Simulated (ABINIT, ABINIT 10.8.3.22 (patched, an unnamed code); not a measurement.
# Converging GW for MgS (Niningerite) in ABINIT

Aim: raise bands and screening cutoff together for MgS (Niningerite) and follow gap and time.

Main program and level: ABINIT 10.8.3.22 (patched build); LDA and many-body steps on it, plane waves.

**1. Starting point**

It takes space group Fm-3m (No. 225, cubic). The conventional cell has a = 5.203 Å, b = 5.203 Å, c = 5.203 Å, α = 90.00°, β = 90.00°, γ = 90.00°. Nearest to Mg lie 6 S at 2.60 Å. Nearest to S lie 6 Mg at 2.60 Å. Farther neighbours and most contacts between anions are not listed.

The cell and positions come from the Crystallography Open Database and are kept as given unless a step says otherwise.

**2. Empty states on the mesh, 4×4×4 mesh, 123 bands**

This step: ABINIT 10.8.3.22 (patched build); DFT, LDA, plane waves, norm-conserving pseudopotentials.

The sums over transitions need many empty states on a uniform mesh; this step solves for them.

run.abi reads:

```
acell 3*1.0 Angstrom
rprim 
  0.000000000000 2.601650000000 2.601650000000
  2.601650000000 0.000000000000 2.601650000000
  2.601650000000 2.601650000000 0.000000000000
ntypat 2
znucl 12 16
natom 2
typat 1 2
xred 
  0.000000000000 0.000000000000 0.000000000000
  0.500000000000 0.500000000000 0.500000000000
pp_dirpath "pseudos"
pseudos "Mg.upf, S.upf"
ecut 38
ngkpt 4 4 4
nshiftk 1
shiftk 0 0 0
kptopt 1
chksymbreak 0
iscf -2
irdden 1
istwfk *1
nband 123
nbdbuf 10
tolwfr 1e-09
nstep 60
prtvol 0
indata_prefix "in"
outdata_prefix "out"
tmpdata_prefix "tmp"
```

Launch:

```bash
$ abinit run.abi > log
```

Numbers of over 12 decimals in the logs are rounded to 6 here.

The log of the run:

```text
.Version 10.8.3.22 of ABINIT. v10.8.2 released Aug 2026.

 Symmetries : space group Fm -3 m (#225); Bravais cF (face-center cubic)
[... echo of the input left out ...]
== DATASET  1 ==================================================================
-   mpi_nproc: 1, omp_nthreads: -1 (-1 if OMP is not activated)

--- !DatasetInfo
iteration_state: {dtset: 1, }
dimensions: {natom: 2, nkpt: 8, mband: 123, nsppol: 1, nspinor: 1, nspden: 1, mpw: 2698, }
cutoff_energies: {ecut:  38.0, pawecutdg:  -1.0, }
[...]
3.81186    3.81186    3.87193    3.87193    3.91340    3.91340    3.91340    3.94268
   4.04430    4.04430    4.04430    4.10648    4.23026    4.23026    4.30720    4.30720
   4.30720    4.37318    4.45227
 prteigrs : prtvol=0 or 1, do not print more k-points.

== END DATASET(S) ==============================================================
================================================================================

 -outvars: echo values of variables after computation  --------
            nband         123
             nkpt           8
          spgroup         225
 [... the other variables as echoed above ...]

 Calculation completed.
```

The job ended after 46 s (1 MPI rank of Arm Neoverse V2, shared host; peak memory 0.1 GiB).

Numbers from this step:

```yaml
gap: 2.559 eV
k_of_the_valence_top: 0, 0, 0
k_of_the_conduction_bottom: 0.5, 0.5, 0
least_direct_gap: 3.476 eV
k_points_computed: 8
lowest_point_of_the_top_converged_band_above_the_valence_top: 105.9271 eV
```

On this mesh the gap is 2.559 eV.

The density comes from a self-consistent run that is not shown.

**3. Screening, 4×4×4 mesh, 21 bands, screening to 76.2 eV**

The RPA dielectric matrix is built and inverted for each q.

This step: RPA screening on LDA, plane waves, norm-conserving pseudopotentials.

Changes to run.abi since step 2:

```diff
@@ -20,10 +20,11 @@
 chksymbreak 0
-iscf -2
-irdden 1
 istwfk *1
-nband 123
-nbdbuf 10
-tolwfr 1e-09
-nstep 60
-prtvol 0
+occopt 1
+irdwfk 1
+optdriver 3
+nband 21
+ecuteps 2.8
+inclvkb 2
+awtr 1
+symchi 1
 indata_prefix "in"
```

Launch:

```bash
$ abinit run.abi > log
```

The log of the run:

```text
.Version 10.8.3.22 of ABINIT. v10.8.2 released Aug 2026.

 Symmetries : space group Fm -3 m (#225); Bravais cF (face-center cubic)
[... echo of the input left out ...]
== DATASET  1 ==================================================================
-   mpi_nproc: 1, omp_nthreads: -1 (-1 if OMP is not activated)

--- !DatasetInfo
iteration_state: {dtset: 1, }
dimensions: {natom: 2, nkpt: 8, mband: 21, nsppol: 1, nspinor: 1, nspden: 1, mpw: 2698, }
cutoff_energies: {ecut:  38.0, pawecutdg:  -1.0, }
electrons: {nelect:   1.60000000E+01, charge:   0.00000000E+00, occopt:   1.00000000E+00, tsmear:   1.00000000E-02, }

 SCREENING: Calculation of the susceptibility and dielectric matrices

 Based on a program developped by R.W. Godby, V. Olevano, G. Onida, and L. Reining.
 Incorporated in ABINIT by V. Olevano, G.-M. Rignanese, and M. Torrent.
.Using double precision arithmetic ; gwpc =  8

[... cell and pseudopotentials left out ...]
--------------------------------------------------------------------------------

 ==== K-mesh for the wavefunctions ====
 Number of points in the irreducible wedge :     8
[... list of points left out ...]
 Together with 48 symmetry operations and time-reversal symmetry
 yields    64 points in the full Brillouin Zone.

 ==== Q-mesh for the screening function ====
 Number of points in the irreducible wedge :     8
[... list of points left out ...]
 Together with 48 symmetry operations and time-reversal symmetry
 yields    64 points in the full Brillouin Zone.

 setmesh: FFT mesh size selected  =    25x   25x   25
          total number of points  =        15625

 vcoul_init : cutoff-mode = AUXILIARY_FUNCTION
 q-points for optical limit:   1
     1)      0.000010    0.000020    0.000030

- screening: taking advantage of time-reversal symmetry
- Maximum band index for partially occupied states nbvw = 8
- Remaining bands to be divided among processors   nbcw = 13
- Number of bands treated by each node ~13

 Number of electrons calculated from density =   16.0000; Expected =   16.0000
 average of density, n =  0.067320
 r_s =    1.5249
 omega_plasma =   25.0282 [eV]

 calculating chi0 at frequencies [eV] :
  1    0.000000E+00    0.000000E+00
  2    0.000000E+00    2.502816E+01

--------------------------------------------------------------------------------
  q-point number  1        q = ( 0.000000, 0.000000, 0.000000) [r.l.u.]
--------------------------------------------------------------------------------
[... chi0 elements left out ...]
 For q-point:  0.000010 0.000020 0.000030
  dielectric constant =   6.4792
  dielectric constant without local fields =   7.4980

  Average fulfillment of the sum rule on Im[epsilon] for q-point    1 :     21.36  [%]
[... wings left out ...]
  q-point number  2        q = ( 0.250000, 0.000000, 0.000000) [r.l.u.]
--------------------------------------------------------------------------------
[... chi0 elements left out ...]
  Average fulfillment of the sum rule on Im[epsilon] for q-point    2 :     41.18  [%]

 [... 6 further q-points ...]
```

Wall time 4.4 s (1 MPI rank); peak memory 0.14 GiB.

Numbers from this step:

```
ε∞ with local fields, on this mesh, along the program's q direction : 6.479
the same without local fields                                       : 7.498
plasma frequency                                                    : 25.03 eV
plane waves in the screening matrix                                 : 59
```

Local fields lower ε∞ by 14 %. On a Γ-centred mesh this coarse the value itself is usually too large, while a short band sum pulls it down.

**4. 21 bands, 76.2 eV**

The self-energy is evaluated for the states that the input lists, and the levels follow from it, in one-shot runs by the linearised quasiparticle equation.

This step: G0W0 on LDA, plane waves, norm-conserving pseudopotentials.

Changes to run.abi since step 3:

```diff
@@ -23,8 +23,17 @@
 irdwfk 1
-optdriver 3
+optdriver 4
 nband 21
+gwcalctyp 0
+ecutsigx 38
+symsigma 1
+nkptgw 2
+kptgw 
+  0.0000000000 0.0000000000 0.0000000000
+  0.5000000000 0.5000000000 0.0000000000
+bdgw 
+  6 12
+  7 10
 ecuteps 2.8
-inclvkb 2
-awtr 1
-symchi 1
+irdscr 1
+ppmodel 1
 indata_prefix "in"
```

Launch:

```bash
$ abinit run.abi > log
```

The log of the run:

```text
.Version 10.8.3.22 of ABINIT. v10.8.2 released Aug 2026.

 Symmetries : space group Fm -3 m (#225); Bravais cF (face-center cubic)
[... echo of the input left out ...]
== DATASET  1 ==================================================================
-   mpi_nproc: 1, omp_nthreads: -1 (-1 if OMP is not activated)

--- !DatasetInfo
iteration_state: {dtset: 1, }
dimensions: {natom: 2, nkpt: 8, mband: 21, nsppol: 1, nspinor: 1, nspden: 1, mpw: 2698, }
cutoff_energies: {ecut:  38.0, pawecutdg:  -1.0, }
electrons: {nelect:   1.60000000E+01, charge:   0.00000000E+00, occopt:   1.00000000E+00, tsmear:   1.00000000E-02, }

 SIGMA: Calculation of the GW corrections

 Based on a program developped by R.W. Godby, V. Olevano, G. Onida, and L. Reining.
 Incorporated in ABINIT by V. Olevano, G.-M. Rignanese, and M. Torrent.
.Using double precision arithmetic ; gwpc =  8

[... cell and pseudopotentials left out ...]
--------------------------------------------------------------------------------

 ==== K-mesh for the wavefunctions ====
 Number of points in the irreducible wedge :     8
[... list of points left out ...]
 Together with 48 symmetry operations and time-reversal symmetry
 yields    64 points in the full Brillouin Zone.

 ==== Q-mesh for screening function ====
 Number of points in the irreducible wedge :     8
[... list of points left out ...]
 Together with 48 symmetry operations and time-reversal symmetry
 yields    64 points in the full Brillouin Zone.

 vcoul_init : cutoff-mode = AUXILIARY_FUNCTION
 q-points for optical limit:   1
     1)      0.000010    0.000020    0.000030
 setmesh: FFT mesh size selected  =    40x   40x   40
          total number of points  =        64000

 Number of electrons calculated from density =   16.0000; Expected =   16.0000
 average of density, n =  0.067320
 r_s =    1.5249
 omega_plasma =   25.0282 [eV]

 === KS Band Gaps ===
  >>>> For spin  1
   Minimum direct gap =   3.4763 [eV], located at k-point      :   0.0000  0.0000  0.0000
   Fundamental gap    =   2.5588 [eV], Top of valence bands at :   0.0000  0.0000  0.0000
                                       Bottom of conduction at :   0.5000  0.5000  0.0000
 SIGMA fundamental parameters:
 PLASMON POLE MODEL  1
 number of plane-waves for SigmaX                 2685
 number of plane-waves for SigmaC and W             59
 number of plane-waves for wavefunctions          2685
 number of bands                                    21
 number of independent spin polarizations            1
 number of spinorial components                      1
 number of k-points in IBZ                           8
 number of q-points in IBZ                           8
 number of symmetry operations                      48
 number of k-points in BZ                           64
 number of q-points in BZ                           64
 number of frequencies for dSigma/dE                 9
 frequency step for dSigma/dE [eV]                0.25
 number of omega for Sigma on real axis              0
 max omega for Sigma on real axis  [eV]           0.00
 zcut for avoiding poles [eV]                     0.10

 EPSILON^-1 parameters (SCR file):
 dimension of the eps^-1 matrix on file             59
 dimension of the eps^-1 matrix used                59
 number of plane-waves for wavefunctions          2685
 number of bands                                    21
 number of q-points in IBZ                           8
 number of frequencies                               2
 number of real frequencies                          1
 number of imag frequencies                          1

 matrix elements of self-energy operator (all in [eV])

 Perturbative Calculation

--- !SelfEnergy_ee
iteration_state: {dtset: 1, }
kpoint     : [   0.000,    0.000,    0.000, ]
spin       : 1
KS_gap     :    3.476
QP_gap     :    5.122
Delta_QP_KS:    1.646
data: !SigmaeeData |
     Band     E0 <VxcDFT>   SigX SigC(E0)      Z dSigC/dE  Sig(E)    E-E0       E
        6   4.124 -13.284 -16.382   2.706   0.789  -0.268 -13.593  -0.309   3.815
        7   4.124 -13.284 -16.382   2.706   0.789  -0.268 -13.593  -0.309   3.815
        8   4.124 -13.284 -16.382   2.706   0.789  -0.268 -13.593  -0.309   3.815
        9   7.600 -11.356  -6.443  -3.274   0.816  -0.226 -10.019   1.337   8.937
       10  11.957  -9.766  -4.442  -3.309   0.821  -0.218  -8.111   1.655  13.612
       11  11.957  -9.766  -4.442  -3.309   0.821  -0.218  -8.111   1.655  13.612
       12  11.957  -9.766  -4.442  -3.309   0.821  -0.218  -8.111   1.655  13.612

--- !SelfEnergy_ee
iteration_state: {dtset: 1, }
kpoint     : [   0.500,    0.500,    0.000, ]
spin       : 1
KS_gap     :    4.261
QP_gap     :    6.148
Delta_QP_KS:    1.887
data: !SigmaeeData |
     Band     E0 <VxcDFT>   SigX SigC(E0)      Z dSigC/dE  Sig(E)    E-E0       E
        7   2.422 -12.459 -16.032   2.995   0.781  -0.280 -12.911  -0.451   1.971
        8   2.422 -12.459 -16.032   2.995   0.781  -0.280 -12.911  -0.451   1.971
        9   6.683 -10.852  -6.192  -2.914   0.822  -0.216  -9.416   1.436   8.119
       10   8.392  -8.957  -4.414  -3.015   0.829  -0.207  -7.691   1.267   9.658

== END DATASET(S) ==============================================================
================================================================================

 -outvars: echo values of variables after computation  --------
           etotal      0.0000000000E+00
            nband          21
             nkpt           8
          spgroup         225
 [... the other variables as echoed above ...]

 Calculation completed.
```

It took 2.6 s on 1 MPI rank; peak memory 0.17 GiB.

This step gave:

```yaml
g0w0_gap_on_the_points_computed: 4.304 eV
starting_gap_on_the_mesh: 2.559 eV
k_of_the_valence_top: 0, 0, 0
k_of_the_conduction_bottom: 0.5, 0.5, 0
z_at_the_valence_top: 0.789
z_at_the_conduction_bottom: 0.822
least_direct_g0w0_gap_on_the_computed_points: 5.122 eV
```

The gap on the mesh goes from 2.56 eV to 4.30 eV, a correction of +1.75 eV.

**5. Screening, 4×4×4 mesh, 50 bands, screening to 141.5 eV**

This step: RPA screening on LDA, plane waves, norm-conserving pseudopotentials.

Changes to run.abi since step 4:

```diff
@@ -23,17 +23,8 @@
 irdwfk 1
-optdriver 4
-nband 21
-gwcalctyp 0
-ecutsigx 38
-symsigma 1
-nkptgw 2
-kptgw 
-  0.0000000000 0.0000000000 0.0000000000
-  0.5000000000 0.5000000000 0.0000000000
-bdgw 
-  6 12
-  7 10
-ecuteps 2.8
-irdscr 1
-ppmodel 1
+optdriver 3
+nband 50
+ecuteps 5.2
+inclvkb 2
+awtr 1
+symchi 1
 indata_prefix "in"
```

Launch:

```bash
$ abinit run.abi > log
```

The log of the run:

```text
.Version 10.8.3.22 of ABINIT. v10.8.2 released Aug 2026.

 Symmetries : space group Fm -3 m (#225); Bravais cF (face-center cubic)
[... echo of the input left out ...]
== DATASET  1 ==================================================================
-   mpi_nproc: 1, omp_nthreads: -1 (-1 if OMP is not activated)

--- !DatasetInfo
iteration_state: {dtset: 1, }
dimensions: {natom: 2, nkpt: 8, mband: 50, nsppol: 1, nspinor: 1, nspden: 1, mpw: 2698, }
cutoff_energies: {ecut:  38.0, pawecutdg:  -1.0, }
electrons: {nelect:   1.60000000E+01, charge:   0.00000000E+00, occopt:   1.00000000E+00, tsmear:   1.00000000E-02, }

 SCREENING: Calculation of the susceptibility and dielectric matrices

 Based on a program developped by R.W. Godby, V. Olevano, G. Onida, and L. Reining.
 Incorporated in ABINIT by V. Olevano, G.-M. Rignanese, and M. Torrent.
.Using double precision arithmetic ; gwpc =  8

[... cell and pseudopotentials left out ...]
--------------------------------------------------------------------------------

 ==== K-mesh for the wavefunctions ====
 Number of points in the irreducible wedge :     8
[... list of points left out ...]
 Together with 48 symmetry operations and time-reversal symmetry
 yields    64 points in the full Brillouin Zone.

 ==== Q-mesh for the screening function ====
 Number of points in the irreducible wedge :     8
[... list of points left out ...]
 Together with 48 symmetry operations and time-reversal symmetry
 yields    64 points in the full Brillouin Zone.

 setmesh: FFT mesh size selected  =    27x   27x   27
          total number of points  =        19683

 vcoul_init : cutoff-mode = AUXILIARY_FUNCTION
 q-points for optical limit:   1
     1)      0.000010    0.000020    0.000030

- screening: taking advantage of time-reversal symmetry
- Maximum band index for partially occupied states nbvw = 8
- Remaining bands to be divided among processors   nbcw = 42
- Number of bands treated by each node ~42

 Number of electrons calculated from density =   16.0000; Expected =   16.0000
 average of density, n =  0.067320
 r_s =    1.5249
 omega_plasma =   25.0282 [eV]

 calculating chi0 at frequencies [eV] :
  1    0.000000E+00    0.000000E+00
  2    0.000000E+00    2.502816E+01

--------------------------------------------------------------------------------
  q-point number  1        q = ( 0.000000, 0.000000, 0.000000) [r.l.u.]
--------------------------------------------------------------------------------
[... chi0 elements left out ...]
 For q-point:  0.000010 0.000020 0.000030
  dielectric constant =   6.5251
  dielectric constant without local fields =   7.5165

  Average fulfillment of the sum rule on Im[epsilon] for q-point    1 :     48.43  [%]
[... wings left out ...]
  q-point number  2        q = ( 0.250000, 0.000000, 0.000000) [r.l.u.]
--------------------------------------------------------------------------------
[... chi0 elements left out ...]
  Average fulfillment of the sum rule on Im[epsilon] for q-point    2 :     58.71  [%]

 [... 6 further q-points ...]
```

Wall time 15 s (1 MPI rank); peak memory 0.21 GiB.

This step gave:

```yaml
eps_infinity_with_local_fields_on_this_mesh_along_the_program_s_q_direction: 6.525
the_same_without_local_fields: 7.516
plasma_frequency: 25.03 eV
plane_waves_in_the_screening_matrix: 137
```

[end of part 1 of 2]

[Paths, hosts, dates, memory and timing lines, banners, echoed tables and standing remarks are left out of the program output.]

[Logs are printed without paths, hosts, clocks, repeated set-up lines and the standing remarks that a program may print on its own settings, such as how far it seeks lower states.]

[Runs of the session that timed out or met a known fault of the program may be left out.]

[Hosts, paths, dates, database ids (printed as entryN), source tags and the programs' standing remarks are cut or masked in the printed files.]

[G0W0 gaps are taken among the corrected bands and points alone; a level outside them can change the order at an edge.]

[Where the unnamed code stands beside ABINIT at settings called matched, ABINIT's density can come from a denser mesh and the files from another edition; pairs whose starting gaps differed by over 0.03 eV were left out, so agreement reads better than it is.]
